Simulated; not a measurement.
**The substitutional impurity B_O in SiO2 (P3_121) at charge −1**

Wanted: the geometry of B_O at charge −1 in SiO2 (P3_121), and the states that it brings. We take a cell of 72 host atoms with 1 O taken out and 1 B put in.

Calculated with an electronic-structure code; plane-wave PAW DFT, r2SCAN; relaxation and single points of a defect supercell at fixed charge in a uniform background.

## (1) The structure

The cell holds 72 atoms: 24 Si, 47 O and 1 B. Cell: a = 9.842 Å, b = 9.842 Å, c = 10.833 Å, α = 90.0°, β = 90.0°, γ = 120.0°. It derives from SiO2 (space group P3_121). Nearest the centre at fractional (0.293, 0.428, 0.559): B14 at 0.00 Å, Si10 at 1.61 Å, Si30 at 1.62 Å, O16 at 2.62 Å, O34 at 2.62 Å, O9 at 2.62 Å, O35 at 2.64 Å, O4 at 2.65 Å. The cell carries charge −1.

Known beforehand: the electronic dielectric constant, (2.49, 2.49, 2.52), and the static one, (4.64, 4.64, 4.86), computed on the host (DFPT, PBEsol, on the r2SCAN cell), and a cell off the functional's own equilibrium shifts the ionic part.

The cell's shortest repeat is 9.8 Å.

The run is spin-polarised, with the moment locked to 2 μB.

## (2) Geometry, r2SCAN

Each atom starts 0.05 Å or so off its site in a random direction. Forces are taken at one point at (¼, ¼, ¼). The cell holds 1 electron more than the neutral one, with a uniform background that keeps it neutral on the whole. The moment is locked at 2 μB to get this spin state; other moments, where tried, are runs of their own.

The input, qm1_M2.relax/input.yaml:

```yaml
crystal:
  lattice:
    - [9.84220413, 0.0, 0.0]
    - [-4.92110207, 8.52359881, 0.0]
    - [0.0, 0.0, 10.83306953]
  atoms:
    - { symbol: Si, position: [0.26551436, 0.26551436, 0.0] }
    - { symbol: Si, position: [0.0, 0.23448564, 0.33333333] }
    - { symbol: Si, position: [0.23448564, 0.0, 0.16666667] }
    - { symbol: O, position: [0.13451903, 0.2066065, 0.39229212] }
    - { symbol: O, position: [0.2933935, 0.42791253, 0.05895878] }
    - { symbol: O, position: [0.07208747, 0.36548097, 0.22562545] }
    - { symbol: O, position: [0.2066065, 0.13451903, 0.10770788] }
    - { symbol: O, position: [0.36548097, 0.07208747, 0.27437455] }
    - { symbol: O, position: [0.42791253, 0.2933935, 0.44104122] }
    - { symbol: Si, position: [0.26551436, 0.26551436, 0.5] }
    - { symbol: Si, position: [0.0, 0.23448564, 0.83333333] }
    - { symbol: Si, position: [0.23448564, 0.0, 0.66666667] }
    - { symbol: O, position: [0.13451903, 0.2066065, 0.89229212] }
    - { symbol: B, position: [0.2933935, 0.42791253, 0.55895878] }
    - { symbol: O, position: [0.07208747, 0.36548097, 0.72562545] }
    - { symbol: O, position: [0.2066065, 0.13451903, 0.60770788] }
    - { symbol: O, position: [0.36548097, 0.07208747, 0.77437455] }
    - { symbol: O, position: [0.42791253, 0.2933935, 0.94104122] }
    - { symbol: Si, position: [0.26551436, 0.76551436, 0.0] }
    - { symbol: Si, position: [0.0, 0.73448564, 0.33333333] }
    - { symbol: Si, position: [0.23448564, 0.5, 0.16666667] }
    - { symbol: O, position: [0.13451903, 0.7066065, 0.39229212] }
    - { symbol: O, position: [0.2933935, 0.92791253, 0.05895878] }
    - { symbol: O, position: [0.07208747, 0.86548097, 0.22562545] }
    - { symbol: O, position: [0.2066065, 0.63451903, 0.10770788] }
    - { symbol: O, position: [0.36548097, 0.57208747, 0.27437455] }
    - { symbol: O, position: [0.42791253, 0.7933935, 0.44104122] }
    - { symbol: Si, position: [0.26551436, 0.76551436, 0.5] }
    - { symbol: Si, position: [0.0, 0.73448564, 0.83333333] }
    - { symbol: Si, position: [0.23448564, 0.5, 0.66666667] }
    - { symbol: O, position: [0.13451903, 0.7066065, 0.89229212] }
    - { symbol: O, position: [0.2933935, 0.92791253, 0.55895878] }
    - { symbol: O, position: [0.07208747, 0.86548097, 0.72562545] }
    - { symbol: O, position: [0.2066065, 0.63451903, 0.60770788] }
    - { symbol: O, position: [0.36548097, 0.57208747, 0.77437455] }
    - { symbol: O, position: [0.42791253, 0.7933935, 0.94104122] }
    - { symbol: Si, position: [0.76551436, 0.26551436, 0.0] }
    - { symbol: Si, position: [0.5, 0.23448564, 0.33333333] }
    - { symbol: Si, position: [0.73448564, 0.0, 0.16666667] }
    - { symbol: O, position: [0.63451903, 0.2066065, 0.39229212] }
    - { symbol: O, position: [0.7933935, 0.42791253, 0.05895878] }
    - { symbol: O, position: [0.57208747, 0.36548097, 0.22562545] }
    - { symbol: O, position: [0.7066065, 0.13451903, 0.10770788] }
    - { symbol: O, position: [0.86548097, 0.07208747, 0.27437455] }
    - { symbol: O, position: [0.92791253, 0.2933935, 0.44104122] }
    - { symbol: Si, position: [0.76551436, 0.26551436, 0.5] }
    - { symbol: Si, position: [0.5, 0.23448564, 0.83333333] }
    - { symbol: Si, position: [0.73448564, 0.0, 0.66666667] }
    - { symbol: O, position: [0.63451903, 0.2066065, 0.89229212] }
    - { symbol: O, position: [0.7933935, 0.42791253, 0.55895878] }
    - { symbol: O, position: [0.57208747, 0.36548097, 0.72562545] }
    - { symbol: O, position: [0.7066065, 0.13451903, 0.60770788] }
    - { symbol: O, position: [0.86548097, 0.07208747, 0.77437455] }
    - { symbol: O, position: [0.92791253, 0.2933935, 0.94104122] }
    - { symbol: Si, position: [0.76551436, 0.76551436, 0.0] }
    - { symbol: Si, position: [0.5, 0.73448564, 0.33333333] }
    - { symbol: Si, position: [0.73448564, 0.5, 0.16666667] }
    - { symbol: O, position: [0.63451903, 0.7066065, 0.39229212] }
    - { symbol: O, position: [0.7933935, 0.92791253, 0.05895878] }
    - { symbol: O, position: [0.57208747, 0.86548097, 0.22562545] }
    - { symbol: O, position: [0.7066065, 0.63451903, 0.10770788] }
    - { symbol: O, position: [0.86548097, 0.57208747, 0.27437455] }
    - { symbol: O, position: [0.92791253, 0.7933935, 0.44104122] }
    - { symbol: Si, position: [0.76551436, 0.76551436, 0.5] }
    - { symbol: Si, position: [0.5, 0.73448564, 0.83333333] }
    - { symbol: Si, position: [0.73448564, 0.5, 0.66666667] }
    - { symbol: O, position: [0.63451903, 0.7066065, 0.89229212] }
    - { symbol: O, position: [0.7933935, 0.92791253, 0.55895878] }
    - { symbol: O, position: [0.57208747, 0.86548097, 0.72562545] }
    - { symbol: O, position: [0.7066065, 0.63451903, 0.60770788] }
    - { symbol: O, position: [0.86548097, 0.57208747, 0.77437455] }
    - { symbol: O, position: [0.92791253, 0.7933935, 0.94104122] }
  host:
    repeats: [2, 2, 2]
    atoms:
      - { symbol: Si, position: [0.53102872, 0.53102872, 0.0] }
      - { symbol: Si, position: [0.0, 0.46897128, 0.66666667] }
      # ... 7 more atoms of the perfect host
total_charge: -1
basis:
  ecutwfc: 500
  xc_grid: 2
hamiltonian:
  xc: r2scan
  pseudopotentials: { kind: paw, paw: { folder: soft_1 } }
kpoints:
  mp_grid: { grid: [1, 1, 1], shift: [0.25, 0.25, 0.25] }
magnetization:
  spin_polarized: true
  initial_magnetization: 2
  spin_locking: { lock_magnetization: hard }
scf:
  occupations: { method: fixed }
  max_iter: 100
output:
  forces: true
  charged_corrections:
    epsilon: [2.49, 2.49, 2.52]
    static_epsilon: [4.64, 4.64, 4.86]
    defect_position: [0.293394, 0.427913, 0.558959]
relax:
  f_tol: 0.02
  max_steps: 80
  random_displacement: { amplitude: 0.05, seed: 6921 }
checkpoint:
  write: "../qm1_M2.relax.run"
  compress: false
  write_wavefunctions: true
  write_every: 100000
```

Run with:

```sh
$ dft run input.yaml --threads 4 --pin off --max-ram 15073MiB --backend cpu --events-out ev --progress --plain --runs-dir out
```

Numbers of over 12 decimals in the logs are rounded to 6 here.

The program printed:

```text
[... repeated set-up lines and file paths are left out, and long positions are rounded to six places ...]
Warning: This run holds its total moment fixed (magnetization.spin_locking.lock_magnetization: hard) and mixes its density by anderson or broyden (scf.mixing.algorithm, typed or taken by auto). [...]
Engine: dft, aarch64-unknown-linux-gnu
Pseudopotentials: kind: paw
Pseudopotential: Si, paw, valence charge 4, recommended cutoff 500 eV (meta_gga), soft_1/Si.paw
Pseudopotential: O, paw, valence charge 6, recommended cutoff 500 eV (meta_gga), soft_1/O.paw
Pseudopotential: B, paw, valence charge 3, recommended cutoff 500 eV (meta_gga), soft_1/B.paw
Functional definition: r2SCAN
  parameter k0 = 0.174
  parameter k1 = 0.065
  parameter a1 = 4.9479
  exchange = r2scan_x(k0 = k0, k1 = k1, a1 = a1)
  correlation = r2scan_c
Crystal: 72 atoms, lattice volume = 908.797 Å³
Basis set: ecut = 500 eV, 23025 PW (Γ), exchange–correlation on 144×144×160 points (8 copies of the dense FFT grid, shifted against one another)
Bands: 264, of which v1, the nominal top of the filled ones, is band 191 counted from 1 (190 counted from 0)
Symmetry: 1 space group operations
k-points: 1
Non-local potential: Si, projectors of the file, l = 0: 2, l = 1: 2, l = 2: 1
Non-local potential: O, projectors of the file, l = 0: 2, l = 1: 2, l = 2: 1
Non-local potential: B, projectors of the file, l = 0: 2, l = 1: 2, l = 2: 1
PAW form: soft (Blöchl's): semilocal exchange-correlation on the pseudo side does not see the compensation charge
PAW frozen core: Si, regenerated for the run's functional (the file was generated under x = pbe(κ = 0.804, μ = 0.219515), c = pbe(β = 0.066725))
PAW frozen core: O, regenerated for the run's functional (the file was generated under x = pbe(κ = 0.804, μ = 0.219515), c = pbe(β = 0.066725))
PAW frozen core: B, regenerated for the run's functional (the file was generated under x = pbe(κ = 0.804, μ = 0.219515), c = pbe(β = 0.066725))
PAW one-centre angular grid: Si, 302 points (default); XC on 160 Gauss nodes
PAW one-centre angular grid: O, 302 points (default); XC on 160 Gauss nodes
PAW one-centre angular grid: B, 302 points (default); XC on 223 of its mesh's 2233 points in the sphere
Initial density: superposition of atomic densities (chi_scale 0.1, normalization cell, long waves kept (reshape's long-wave potential 0.41 eV rms))
Starting moments: Σ|m| = 2 μB on 72 of 72 sites
Initial wavefunctions: pseudopotential atomic-orbital guess
Functional: x = r2scan, c = r2scan; τ floored in thin density (d = 2e-4 eV/Å³)
SCF iter   1: F=—  HF=-42322.728328 eV  |F-HF|=—  |Δ(HF+E_count)|=         —  Δρ=6.38e-2 (↑6.38e-2 ↓6.27e-2)  dr2=1.45e2  dr2_τ=4.02e0  dr2_m=5.96e-1  M=2.000 μB ∫|m|=2.080 μB  β_m=1.20  ethr=3.10e-3  ⟨swp⟩=5.0  Hψ=1874  notcnv=0  defer=136
preconditioner: auto → Resta (q_TF=auto, 2.361 Å⁻¹)  ε∞=2.6  [insulator: Δε(μ)=0.570 eV  Ē_g=18.894 eV  n_scr=212 (ndim 8)  ℏωp=24.1 eV  f_vac=0.003  ε∞_Penn≈2.6]
spin=Collinear: Resta preconditioning applied to the charge; magnetization (m = ρ↑ − ρ↓) channel mixes plain (no charge-response kernel on spin).
SCF iter   2: F=—  HF=-42296.413308 eV  |F-HF|=—  |Δ(HF+E_count)|=    2.63e1  Δρ=3.31e-2 (↑3.22e-2 ↓3.31e-2)  dr2=4.22e1  dr2_τ=3.78e-1  dr2_m=2.53e-2  M=2.000 μB ∫|m|=2.153 μB  β_m=1.20  ethr=3.10e-3  ⟨swp⟩=4.0  Hψ=942  notcnv=0  defer=140  κ⁻¹=1.0e0(r=1)
SCF iter   3: F=—  HF=-42291.653371 eV  |F-HF|=—  |Δ(HF+E_count)|=    4.76e0  Δρ=1.62e-2 (↑1.60e-2 ↓1.62e-2)  dr2=5.86e0  dr2_τ=1.01e-1  dr2_m=3.36e-2  M=2.000 μB ∫|m|=2.125 μB  β_m=1.20  ethr=3.10e-3  ⟨swp⟩=4.0  Hψ=804  notcnv=0  defer=140  κ⁻¹=5.8e-2(r=2)
SCF iter   4: F=—  HF=-42291.938884 eV  |F-HF|=—  |Δ(HF+E_count)|=   2.86e-1  Δρ=9.94e-3 (↑9.94e-3 ↓9.90e-3)  dr2=1.61e0  dr2_τ=3.60e-2  dr2_m=3.72e-3  M=2.000 μB ∫|m|=2.106 μB  β_m=1.20  ethr=1.53e-3  ⟨swp⟩=3.0  Hψ=655  notcnv=0  defer=142  κ⁻¹=1.2e-2(r=3)
SCF iter   5: F=—  HF=-42292.083367 eV  |F-HF|=—  |Δ(HF+E_count)|=   1.44e-1  Δρ=2.79e-3 (↑2.59e-3 ↓2.79e-3)  dr2=2.12e-1  dr2_τ=2.84e-3  dr2_m=2.15e-3  M=2.000 μB ∫|m|=2.082 μB  β_m=1.20  ethr=4.20e-4  ⟨swp⟩=3.0  Hψ=840  notcnv=0  defer=142  κ⁻¹=1.3e-3(r=4)
SCF iter   6: F=—  HF=-42292.130015 eV  |F-HF|=—  |Δ(HF+E_count)|=   4.66e-2  Δρ=1.32e-3 (↑1.28e-3 ↓1.32e-3)  dr2=5.20e-2  dr2_τ=7.98e-4  dr2_m=4.71e-4  M=2.000 μB ∫|m|=2.068 μB  β_m=1.20  ethr=5.54e-5  ⟨swp⟩=3.5  Hψ=798  notcnv=0  defer=142  κ⁻¹=5.4e-4(r=5)
SCF iter   7: F=—  HF=-42292.141974 eV  |F-HF|=—  |Δ(HF+E_count)|=   1.20e-2  Δρ=4.36e-4 (↑4.23e-4 ↓4.36e-4)  dr2=4.51e-3  dr2_τ=1.01e-4  dr2_m=6.49e-5  M=2.000 μB ∫|m|=2.064 μB  β_m=1.20  ethr=1.36e-5  ⟨swp⟩=3.0  Hψ=637  notcnv=0  defer=142  κ⁻¹=5.2e-5(r=6)
SCF iter   8: F=—  HF=-42292.145006 eV  |F-HF|=—  |Δ(HF+E_count)|=   3.03e-3  Δρ=2.58e-4 (↑2.57e-4 ↓2.58e-4)  dr2=1.62e-3  dr2_τ=3.25e-5  dr2_m=7.41e-6  M=2.000 μB ∫|m|=2.062 μB  β_m=1.20  ethr=1.18e-6  ⟨swp⟩=2.5  Hψ=592  notcnv=0  defer=142  κ⁻¹=7.6e-6(r=7)
SCF iter   9: F=—  HF=-42292.146228 eV  |F-HF|=—  |Δ(HF+E_count)|=   1.22e-3  Δρ=8.02e-5 (↑8.02e-5 ↓7.31e-5)  dr2=1.36e-4  dr2_τ=2.98e-6  dr2_m=5.53e-6  M=2.000 μB ∫|m|=2.062 μB  β_m=1.20  ethr=4.25e-7  ⟨swp⟩=2.5  Hψ=723  notcnv=0  defer=142  κ⁻¹=1.3e-6(r=8)
SCF iter  10: F=—  HF=-42292.146354 eV  |F-HF|=—  |Δ(HF+E_count)|=   1.26e-4  Δρ=3.18e-5 (↑3.18e-5 ↓3.14e-5)  dr2=2.38e-5  dr2_τ=5.07e-7  dr2_m=1.82e-7  M=2.000 μB ∫|m|=2.061 μB  β_m=1.20  ethr=3.55e-8  ⟨swp⟩=2.0  Hψ=680  notcnv=0  defer=142  κ⁻¹=8.3e-7(r=8)
SCF iter  11: F=-42292.146375 eV  HF=-42292.146368 eV  |F-HF|=6.82e-6  |Δ(HF+E_count)|=   1.41e-5  Δρ=1.84e-5 (↑1.84e-5 ↓1.83e-5)  dr2=7.63e-6  dr2_τ=1.93e-7  dr2_m=2.95e-8  M=2.000 μB ∫|m|=2.061 μB  ethr=2.62e-9  ⟨swp⟩=4.5  Hψ=1488  notcnv=0
SCF 1 converged in 11 iterations: F = -42292.146375 eV  dr2 = 7.63e-6
  greatest PAW one-centre occupation: 0.877 electrons in one spin orbital (limit 2), on the O atom at site 15 (counted from 0), in its partial waves of l = 0
relax step   1: F+E_penalty+E_count = -42292.14637523 eV  Δ(F+E_penalty+E_count) = +0.000e0 eV  max|allowed force component| = 8.413e0 eV/Å  Δτ_max = 0.0000 Å  (11 SCF iters, dr2 threshold 1.00e-5 eV, accepted)
[... the SCF cycles and remarks between the steps are left out from here to the last step ...]
relax step   2: F+E_penalty+E_count = -42295.74381103 eV  Δ(F+E_penalty+E_count) = -3.597e0 eV  max|allowed force component| = 4.053e0 eV/Å  Δτ_max = 0.1333 Å  (8 SCF iters, dr2 threshold 1.00e-4 eV, accepted)
relax step   3: F+E_penalty+E_count = -42297.68310985 eV  Δ(F+E_penalty+E_count) = -1.939e0 eV  max|allowed force component| = 1.726e0 eV/Å  Δτ_max = 0.2000 Å  (8 SCF iters, dr2 threshold 1.00e-4 eV, accepted)
relax step   4: F+E_penalty+E_count = -42297.97436564 eV  Δ(F+E_penalty+E_count) = -2.913e-1 eV  max|allowed force component| = 7.743e-1 eV/Å  Δτ_max = 0.2000 Å  (8 SCF iters, dr2 threshold 1.00e-4 eV, accepted)
relax step   5: F+E_penalty+E_count = -42298.03059978 eV  Δ(F+E_penalty+E_count) = -5.623e-2 eV  max|allowed force component| = 1.027e-1 eV/Å  Δτ_max = 0.0627 Å  (7 SCF iters, dr2 threshold 1.00e-4 eV, accepted)
relax step   6: F+E_penalty+E_count = -42298.03194281 eV  Δ(F+E_penalty+E_count) = -1.343e-3 eV  max|allowed force component| = 1.050e-1 eV/Å  Δτ_max = 0.0512 Å  (9 SCF iters, dr2 threshold 6.59e-7 eV, accepted)
relax step   7: F+E_penalty+E_count = -42298.03499032 eV  Δ(F+E_penalty+E_count) = -3.048e-3 eV  max|allowed force component| = 1.919e-2 eV/Å  Δτ_max = 0.0264 Å  (8 SCF iters, dr2 threshold 6.89e-7 eV, accepted)
iter 1 solved again at ethr=5.82e-11 eV; its pass at ethr=3.10e-3 eV (dr2=2.22e-7 eV) is discarded
SCF iter   1: F=—  HF=-42298.034990 eV  |F-HF|=—  |Δ(HF+E_count)|=         —  Δρ=3.20e-6 (↑3.20e-6 ↓3.12e-6)  dr2=2.22e-7  dr2_τ=4.74e-9  dr2_m=2.03e-9  M=2.000 μB ∫|m|=2.085 μB  β_m=1.20  ethr=5.82e-11  ⟨swp⟩=1.0  Hψ=1202  notcnv=0  defer=136
SCF iter   2: F=—  HF=-42298.034990 eV  |F-HF|=—  |Δ(HF+E_count)|=   9.50e-8  Δρ=2.31e-6 (↑2.30e-6 ↓2.31e-6)  dr2=1.27e-7  dr2_τ=2.72e-9  dr2_m=1.58e-10  M=2.000 μB ∫|m|=2.085 μB  β_m=1.20  ethr=5.81e-11  ⟨swp⟩=2.0  Hψ=586  notcnv=0  defer=136  κ⁻¹=1.0e0(r=1)
SCF iter   3: F=-42298.034990 eV  HF=-42298.034990 eV  |F-HF|=1.35e-8  |Δ(HF+E_count)|=   1.40e-7  Δρ=6.34e-7 (↑6.00e-7 ↓6.34e-7)  dr2=1.34e-8  dr2_τ=3.20e-10  dr2_m=3.14e-10  M=2.000 μB ∫|m|=2.085 μB  ethr=2.62e-11  ⟨swp⟩=4.5  Hψ=1455  notcnv=0
SCF 8 converged in 3 iterations: F = -42298.034990 eV  dr2 = 1.34e-8
relax step   8: F+E_penalty+E_count = -42298.03499037 eV  Δ(F+E_penalty+E_count) = -4.528e-8 eV  max|allowed force component| = 1.929e-2 eV/Å  Δτ_max = 0.0000 Å  (3 SCF iters, accepted)
NSCF: frozen V_eff on 1 k-points
the band table was solved once a step of the walk had ended and its energy, with any forces and stress, was formed, with the checks that follow a solve (2948 applications of the Hamiltonian). They found nothing against the state; [...]
iter 1 solved again at ethr=3.51e-12 eV; its pass at ethr=3.10e-3 eV (dr2=1.34e-8 eV) is discarded
SCF iter   1: F=—  HF=-42298.034990 eV  |F-HF|=—  |Δ(HF+E_count)|=         —  Δρ=6.34e-7 (↑6.00e-7 ↓6.34e-7)  dr2=1.34e-8  dr2_τ=3.20e-10  dr2_m=3.14e-10  M=2.000 μB ∫|m|=2.085 μB  β_m=1.20  ethr=3.51e-12  ⟨swp⟩=2.0  Hψ=1847  notcnv=0
SCF iter   2: F=-42298.034990 eV  HF=-42298.034990 eV  |F-HF|=8.47e-9  |Δ(HF+E_count)|=   6.62e-9  Δρ=4.45e-7 (↑4.37e-7 ↓4.45e-7)  dr2=8.00e-9  dr2_τ=7.53e-11  dr2_m=1.55e-11  M=2.000 μB ∫|m|=2.085 μB  ethr=3.51e-12  ⟨swp⟩=3.0  Hψ=1009  notcnv=0
SCF 9 converged in 2 iterations: F = -42298.034990 eV  dr2 = 8.00e-9
NSCF: frozen V_eff on 1 k-points
the band table was solved once a step of the walk had ended and its energy, with any forces and stress, was formed, with the checks that follow a solve (1842 applications of the Hamiltonian). They found nothing against the state; [...]
SCF converged after 2 iterations
Stability not checked: this state was not tested for a lower state beside it, because the mixer in use, unlike msr1, does not test its closes by its own steps (another_mixer; see scf.mixing.algorithm and scf.lower_state_search)
Magnetization: 2.0000 μB (192.0000 up, 190.0000 down)
Absolute magnetization: 2.0868 μB (∫|ρ↑−ρ↓|, with the PAW one-centre terms)
Spin contamination: 0.0099 ħ² per cell (⟨S²⟩ above its minimum at these occupations)
Per-site moments (μB) at R_I (Å): [(2.0393367694098086e-5, 0.664591), (-0.000241526, 0.662676), (1.282968600307953e-5, 0.662686), [... 69 left out ...]
Free energy (F): -42298.034990 eV
Harris-Foulkes:  -42298.034990 eV  (|F-HF|=8.47e-9)
Internal energy: -42298.034990 eV  (E = F + TS)
E sigma→0 (E₀):  -42298.034990 eV
Fermi energy:    6.124683 (↑ 6.124683, ↓ 4.137571) eV
--- Per-component energies (eV) ---
  E_band       = -1888.397187
  E_kinetic    = 9291.135253
  E_local      = -23217.106886  (includes V_loc(G=0)·N_el)
  E_nonlocal   = 2952.429344
  E_hartree    = 8551.717161
  E_xc         = -4691.717806
  E_vxc        = -6174.569331  (∫ρ·V_xc dr)
  E_paw        = -20319.664132  (= ΣΔE_a)
  E_vpaw       = -2228.198993  (= ΣTr[D̂ρ^β])
  E_aug_tail   = 0.013335  (compensation charges beyond the density's cutoff)
  E_vtau       = 384.465693  (kinetic-family band-sum trace: ∫τ·v_τ [+ j·A + Jᵃ·Aᵃ] dr)
  E_ewald      = -14861.487190
  E_core_change = -3.354069  (= ΣΔE_core)
  E_smearing   = -0.000000  (= −TS)
  E_closure    = -0.000000  (closes the sum)
  E_deformation_potential = -11.891312  (in the stress; not in F)
  Σ components = -42298.034990   (vs F -42298.034990, Δ=0.00e0)
--- Forces (eV/Å), atoms counted from 1 ---
  atom   1  Si    -0.00463042     0.00469984    -0.00775307
  atom   2  Si    -0.00108891     0.00389027    -0.00165694
  [... 1 atom left out ...]
  atom   4  O      0.00478524     0.00021061    -0.00334384
  [... 4 atoms left out ...]
  atom   9  O      0.00518069    -0.01928841    -0.00005735
  atom  10  Si    -0.01263471     0.00532573    -0.00903868
  [... 3 atoms left out ...]
  atom  14  B     -0.01053787     0.01662589     0.01433807
  atom  15  O     -0.00437355    -0.00254697     0.00809006
  atom  16  O      0.00331819    -0.00073811    -0.00031445
  [... 9 atoms left out ...]
  atom  26  O     -0.00461334    -0.00286638    -0.01400131
  [... 3 atoms left out ...]
  atom  30  Si     0.01579927    -0.00563926    -0.01301736
  [... 3 atoms left out ...]
  atom  34  O     -0.00575103    -0.00151368     0.00148371
  atom  35  O     -0.00062025     0.00286301    -0.00011753
  [... 37 atoms left out ...]
  max |Σ_I F_I| component: 1.75e-4 eV/Å
--- Charged-cell corrections in eV (Makov–Payne, q = -1.000 e, ε = [4.640, 4.640, 4.860]) ---
  F (periodic)     = -42298.034990  (uncorrected; the corrections below are reported, never added to it)
  E_corr1          = +0.447975  (monopole, q²α_M/2ε̄L, of the cell on which ε is isotropic)
  F Makov-Payne    = -42297.587016  (F + E_corr1; no measured alignment; for a localised charge, not one spread in a band: unchecked)
  no potential alignment in this run, which stands beside a crystal: run the host's input off dft write-host-input, and read the two finished runs by dft place-levels (neither reads a slab, a wire or a sheet, whose cell leaves a vacuum)
--- Band table (eV) ---
  k-point 0 ↑: bands = ["-18.2558", "-18.1211", "-18.0763", "-18.0273", [... 256 left out ...] "14.9291", "14.9671", "15.0270", "15.0414"]
  k-point 0 ↓: bands = ["-18.2535", "-18.1198", "-18.0717", "-18.0251", [... 256 left out ...] "14.9705", "15.0348", "15.0518", "15.0742"]
--- Relaxed structure (8 steps of the walk, 8 accepted, 0 SCFs on fresh bases) ---
  F+E_penalty+E_count = -42298.03499037 eV   max|allowed force component| = 1.929e-2 eV/Å
  atoms:
    - { symbol: Si, position: [0.266051, 0.269794, -0.002173] }
    - { symbol: Si, position: [0.009566, 0.228462, 0.332856] }
    [... 1 atom left out ...]
    - { symbol: O, position: [0.139923, 0.187877, 0.380163] }
    [... 4 atoms left out ...]
    - { symbol: O, position: [0.426260, 0.253442, 0.443798] }
    - { symbol: Si, position: [0.273344, 0.263329, 0.492796] }
    [... 3 atoms left out ...]
    - { symbol: B, position: [0.325221, 0.464965, 0.541807] }
    - { symbol: O, position: [0.065329, 0.375562, 0.727705] }
    - { symbol: O, position: [0.196700, 0.132671, 0.605975] }
    [... 9 atoms left out ...]
    - { symbol: O, position: [0.368953, 0.579458, 0.270371] }
    [... 3 atoms left out ...]
    - { symbol: Si, position: [0.232903, 0.516668, 0.670342] }
    [... 3 atoms left out ...]
    - { symbol: O, position: [0.197370, 0.656945, 0.624948] }
    - { symbol: O, position: [0.343515, 0.581821, 0.795843] }
    [... 37 atoms left out ...]
```

Run time: 5.8 min. Hardware: 4 threads of Arm Neoverse V1, shared host; peak memory 3.6 GiB.

(Part 1 of 2 ends here.)

[Logs are printed without paths, hosts, clocks, repeated set-up lines and the standing remarks that a program may print on its own settings, such as how far it seeks lower states.]

[Hosts, paths, dates, database ids (printed as entryN), source tags and the programs' standing remarks are cut or masked in the printed files.]

[A defect's name tells the site on which it was built; relaxed atoms can leave that site.]

[For some hosts the program warned that the k-mesh of the response run may be too coarse for force constants and the static dielectric constant; such warnings are not shown here.]
